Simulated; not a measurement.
Computed results, one entry a study.

```cif
data_tm
_symmetry_space_group_name_H-M 'P6_3/mmc'
_symmetry_Int_Tables_number 194
_cell_length_a 3.5470
_cell_length_b 3.5470
_cell_length_c 5.5008
_cell_angle_alpha 90.000
_cell_angle_beta 90.000
_cell_angle_gamma 120.000
_cell_volume 59.94
loop_
_atom_site_label
_atom_site_type_symbol
_atom_site_symmetry_multiplicity
_atom_site_Wyckoff_symbol
_atom_site_fract_x
_atom_site_fract_y
_atom_site_fract_z
_atom_site_occupancy
Tm1 Tm 2 c 0.33333 0.66667 0.25000 1
_calc_subject 'Tm (P6_3/mmc): phonon-mediated transition temperature'
_calc_method 'DFT PBE, scalar-relativistic, plane waves, norm-conserving pseudopotentials, 4f of the trivalent lanthanide in the core'
_calc_program 'unnamed code'
_calc_settings_of_one_run 'cutoff 680.285 eV, 12×12×6 k-mesh, Methfessel-Paxton occupations, smearing width 0.2 eV, 18×18×12 scattering mesh, 3×3×3 q-mesh'
_calc_cost '8 runs, 16 min in all on 4 threads of Arm Neoverse V2, shared host (the runs of this entry)'
_calc_notes 'This run has no spin polarisation, although Tm can carry a moment. By the run’s own test λ is not converged in the fine mesh: it moves by 8 % between the two finest. The run’s transport test calls it not converged in the mesh; ρ(300 K) moves by 10 % in the component that moves most. μ* is a typed number, phonons are harmonic, and spin fluctuations are left out; at μ* = 0.13 McMillan’s formula turns 1 % in λ into about 3.8 % in Tc.'
_calc_meshes 'q 3×3×3, k 12×12×6, scattering 18×18×12'
_calc_coupling_constant_lambda '0.585'
_calc_log_mean_phonon_energy_omega_log '8.74 meV'
_calc_allen_dynes_tc_at_mu_star_0p1 '2.2 K'
_calc_allen_dynes_tc_at_mu_star_0p13 '1.52 K'
_calc_anisotropic_eliashberg_tc_at_mu_star_0p1 '2.21 K'
_calc_anisotropic_eliashberg_tc_at_mu_star_0p13 '1.51 K'
```

[Logs are printed without paths, hosts, clocks, repeated set-up lines and the standing remarks that a program may print on its own settings, such as how far it seeks lower states.]

[Hosts, paths, dates, database ids (printed as entryN), source tags and the programs' standing remarks are cut or masked in the printed files.]
